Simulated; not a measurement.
# MnGa4: which magnetic order is lowest

Does MnGa4 prefer parallel or opposed moments?

Calculated with an electronic-structure code; PBEsol; plane-wave spin-polarised DFT, collinear, PAW, self-consistent single point; PAW set soft_1.

The experiments to compare with:

For MnGa4, cubic PtHg4 type (annealed stoichiometric polycrystalline sample, 1.5 K), “Antiferromagnetic ground state in the MnGa4 intermetallic compound” (2018, arxiv:1802.03256) gives, by neutron powder diffraction: moment (ordered moment per Mn) 0.8 ± 0.03 μB.

Report form: the programs' logs are mostly left out.

## 1. The structure

It takes space group Im-3m (No. 229, cubic). Conventional cell: a = 5.544 Å, b = 5.544 Å, c = 5.544 Å, α = 90.00°, β = 90.00°, γ = 90.00°. Mn has 8 Ga at 2.40 Å nearest. Ga has 2 Mn at 2.40 Å nearest. Farther neighbours are not listed.

As a file:

```cif
data_structure
_symmetry_space_group_name_H-M 'P 1'
_symmetry_Int_Tables_number 1
_cell_length_a 4.8010
_cell_length_b 4.8010
_cell_length_c 4.8010
_cell_angle_alpha 109.471
_cell_angle_beta 109.471
_cell_angle_gamma 109.471
_cell_volume 85.19
loop_
_atom_site_label
_atom_site_type_symbol
_atom_site_fract_x
_atom_site_fract_y
_atom_site_fract_z
_atom_site_occupancy
Mn1 Mn 0.00000 0.00000 0.00000 1
Ga2 Ga 0.00000 0.00000 0.50000 1
Ga3 Ga 0.00000 0.50000 0.00000 1
Ga4 Ga 0.50000 0.00000 0.00000 1
Ga5 Ga 0.50000 0.50000 0.50000 1
```

## 2. Order 1, typed as ferro +

The density is converged from the given moments; the state reached depends on that start.

All moments start parallel, the simplest order.

The input, input.yaml:

```yaml
crystal:
  lattice:
    - [-2.77186439, 2.77186439, 2.77186439]
    - [2.77186439, -2.77186439, 2.77186439]
    - [2.77186439, 2.77186439, -2.77186439]
  atoms:
    - { symbol: Mn, position: [0.0, 0.0, 0.0], spin: 3.5 }
    - { symbol: Ga, position: [0.0, 0.0, 0.5] }
    - { symbol: Ga, position: [0.0, 0.5, 0.0] }
    - { symbol: Ga, position: [0.5, 0.0, 0.0] }
    - { symbol: Ga, position: [0.5, 0.5, 0.5] }
magnetization:
  spin_polarized: true
kpoints:
  mp_grid: { grid: [10, 10, 10] }
hamiltonian:
  xc: pbesol
  pseudopotentials: { kind: paw, paw: { folder: soft_1 }, xc_functional: pbe }
scf:
  occupations: { method: fermi_dirac, width: 0.1 }
  lower_state_search: "off"
checkpoint:
  write: ground.run
  compress: false
  write_wavefunctions: false
  write_every: 100000
```

On the command line:

```console
$ dft run input.yaml --threads 4 --pin off --max-ram 8192MiB --backend cpu --events-out ev --progress --plain --runs-dir out
```

The job ended after 7.6 s (4 threads of Arm Neoverse V2, shared host; peak memory 0.54 GiB; 28 s of CPU time).

Site moment by atom:

```tsv
atom	site moment (μB)
Mn1	0.512
Ga2	-0.008
Ga3	-0.008
Ga4	-0.008
Ga5	-0.008
```

The run ends ferromagnetic, with moments up to 0.512 μB.

## 3. Start 2: antiferro q=(1/2,1/2,1/2) +−

Wavevectors q are in fractions of the reciprocal vectors of the first cell as typed.

Now an order with opposed moments, at the same cutoff and smearing.

This order needs a doubled cell of 10 atoms.

input.yaml, the sections that differ from step 2:

```yaml
crystal:
  lattice:
    - [-5.54372878, 5.54372878, 5.54372878]
    - [0.0, 0.0, 5.54372878]
    - [0.0, 5.54372878, 0.0]
  atoms:
    - { symbol: Mn, position: [0.0, 0.0, 0.0], spin: 3.5 }
    - { symbol: Mn, position: [0.5, 0.0, 0.0], spin: -3.5 }
    - { symbol: Ga, position: [0.75, 0.0, 0.5] }
    - { symbol: Ga, position: [0.25, 0.0, 0.5] }
    - { symbol: Ga, position: [0.75, 0.5, 0.0] }
    - { symbol: Ga, position: [0.25, 0.5, 0.0] }
    - { symbol: Ga, position: [0.25, 0.0, 0.0] }
    - { symbol: Ga, position: [0.75, 0.0, 0.0] }
    - { symbol: Ga, position: [0.75, 0.5, 0.5] }
    - { symbol: Ga, position: [0.25, 0.5, 0.5] }
kpoints:
  mp_grid: { grid: [5, 10, 10] }
# magnetization, hamiltonian, scf, checkpoint: as in step 2
```

It took 13 s on 4 threads; peak memory 1 GiB; 47 s of CPU time.

Site moment by atom:

```tsv
atom	site moment (μB)
Mn1	1.00
Mn2	-1.00
Ga3	0.00
Ga4	0.00
Ga5	0.00
Ga6	0.00
Ga7	0.00
Ga8	0.00
Ga9	0.00
Ga10	0.00
```

The run ends antiferromagnetic, with moments up to 1.00 μB, 5.01 meV an atom below the first run in free energy.

## 4. Start 3: antiferro q=(0,0,1/2) +−

A self-consistent run from these starting moments shows which magnetic state they lead to.

The cell is doubled to 10 atoms to hold this order.

This run holds the same structure in another cell (a 9.602 → 4.801 Å, b 5.544 → 4.801 Å, c 5.544 → 9.602 Å, α 90.0 → 109.5°, β 54.7 → 109.5°, γ 54.7 → 109.5°).

input.yaml, the sections that differ from step 3:

```yaml
crystal:
  lattice:
    - [-2.77186439, 2.77186439, 2.77186439]
    - [2.77186439, -2.77186439, 2.77186439]
    - [5.54372878, 5.54372878, -5.54372878]
  atoms:
    - { symbol: Mn, position: [0.0, 0.0, 0.0], spin: 3.5 }
    - { symbol: Mn, position: [0.0, 0.0, 0.5], spin: -3.5 }
    - { symbol: Ga, position: [0.0, 0.0, 0.25] }
    - { symbol: Ga, position: [0.0, 0.0, 0.75] }
    - { symbol: Ga, position: [0.0, 0.5, 0.0] }
    - { symbol: Ga, position: [0.0, 0.5, 0.5] }
    - { symbol: Ga, position: [0.5, 0.0, 0.0] }
    - { symbol: Ga, position: [0.5, 0.0, 0.5] }
    - { symbol: Ga, position: [0.5, 0.5, 0.25] }
    - { symbol: Ga, position: [0.5, 0.5, 0.75] }
kpoints:
  mp_grid: { grid: [10, 10, 5] }
# magnetization, hamiltonian, scf, checkpoint: as in step 3
```

The job ended after 34 s (4 threads; peak memory 1.7 GiB; 2.2 min of CPU time).

Site moment by atom:

```tsv
atom	site moment (μB)
Mn1	0.0001
Mn2	-0.0001
Ga3	0.0000
Ga4	0.0000
Ga5	0.0000
Ga6	0.0000
Ga7	0.0000
Ga8	0.0000
Ga9	0.0000
Ga10	0.0000
```

The run ends non-magnetic by the rule used here (no moment over 0.15 μB; the largest is 0.000), 1.39 meV an atom above the first run in free energy.

## 5. The states side by side

Lowest of the starts tried; no proof of the ground state; «order kept» is no where a typed moment turned over or fell under 0.15 μB. Ranking, by row:

```tsv
typed order	final state	order kept	energy over the lowest (meV an atom)	energy (meV a magnetic atom)	largest moment (μB)	net moment (μB a cell)	atoms
antiferro q=(1/2,1/2,1/2) +-	antiferromagnetic	yes	0	0	1.003	0	10
ferro +	ferromagnetic	yes	5.014	25.07	0.512	0.487	5
antiferro q=(0,0,1/2) +-	non-magnetic	no	6.401	32	0	0	10
```

## 6. Outcome

```yaml
lowest_state_found: antiferromagnetic (typed antiferro q=(1/2,1/2,1/2) +−)
largest_site_moment_in_that_state: 1.00 μB
net_moment_a_cell_in_that_state: 0 μB
next_state: ferromagnetic, 25.1 meV a magnetic atom higher
```

**Reading.** Of the runs that finished, the antiferromagnetic state from the start «antiferro q=(1/2,1/2,1/2) +−» lies lowest, with moments up to 1.00 μB, 25 meV a magnetic atom below the next, a ferromagnetic state. 1 of 3 starts lost or turned typed moments, so their energies belong to the state reached, not the one typed. These are free energies at a smearing of 0.1 eV; extrapolated to zero width the step to the next state is 34.9 meV a magnetic atom.

**Limits.** Only free energies at a smearing of 0.1 eV are compared; with states at the Fermi level the differences shift at zero width. Only 3 distinct collinear end states were compared; further patterns, canted and longer-period orders are not in the ranking. Computed site moments are spin alone, inside a sphere; measured ones hold the orbital part as well. The cell is a computed entry of a database, at its computed volume; whether it is the phase that this substance takes at low temperature was not checked, so the results belong to this structure alone. The program's own search for lower states was off in the run that this rests on.

Comparison with the measured values:

```
        quantity  measured          PBEsol
moment (Mn) (μB)       0.8  1.00 (+25.3 %)
```

Measured values from arxiv:1802.03256 (2018).

**Verdict.** The moment is off by +25.3 %. No cell relaxation is part of this session.

[Logs and program files are shortened in this print: banners, set-up blocks, solver, clock and traceback lines can be left out without a mark of their own.]

[Logs are printed without paths, hosts, clocks, repeated set-up lines and the standing remarks that a program may print on its own settings, such as how far it seeks lower states.]

[Hosts, paths, dates, database ids (printed as entryN), source tags and the programs' standing remarks are cut or masked in the printed files.]

[Where a cell is said to come from a database of computed structures, the database is the Materials Project.]
